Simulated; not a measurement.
In doubt: masses and optical values from hybrid runs of this build are listed as unsure, which bears on the screening that GW takes from such a start.

Rows from a G0W0 calculation on Te2Pd (layers cut from the bulk crystal) (G0W0 on HSE06, plane waves, PAW; 6×6×1 mesh, 217 empty bands, screening to 39 eV), in eV. Spin-orbit coupling is left out.

```tsv
row	k	band	start	Σx	Σc at the solution	Vxc
A	Γ	c1	-2.766	-16.229	-2.336	-19.233
B	(0.000, 0.167, 0.000)	v1	-5.293	-14.215	1.025	-13.395
C	(0.000, 0.167, 0.000)	v2	-5.335	-16.963	1.295	-16.064
D	(0.000, 0.167, 0.000)	c2	-2.927	-15.122	-2.522	-18.250
E	(0.000, 0.167, 0.000)	c1	-4.106	-15.332	-1.997	-17.957
F	Γ	v1	-4.814	-15.714	0.861	-15.196
```

Question: Give the quasiparticle energies and the shift of each level.

The quasiparticle equation reads E = start + Σx + Σc(E) − Vxc.

```tsv
row	E (eV)	shift (eV)
A	-2.098	+0.668
B	-5.088	+0.205
C	-4.940	+0.395
D	-2.320	+0.607
E	-3.478	+0.628
F	-4.472	+0.343
```

Limits: not at the basis limit; coarse mesh for a sheet; no spin polarisation; d states lean on the start; no spin-orbit coupling.

The run (G0W0, HSE06, Te2Pd, 3 atoms, k-mesh 6×6×1, cutoff 420 eV, 217 empty bands, screening cutoff 39 eV, contour deformation) took 6.2 min on 4 threads of Arm Neoverse V1, shared host.

[Paths, hosts, dates, memory and timing lines, banners, echoed tables and standing remarks are left out of the program output.]

[Logs are printed without paths, hosts, clocks, repeated set-up lines and the standing remarks that a program may print on its own settings, such as how far it seeks lower states.]

[Runs of the session that timed out or met a known fault of the program may be left out.]

[Cells called generated may have been cut or substituted from an entry of the Crystallography Open Database or the Materials Project.]

[Hosts, paths, dates, database ids (printed as entryN), source tags and the programs' standing remarks are cut or masked in the printed files.]
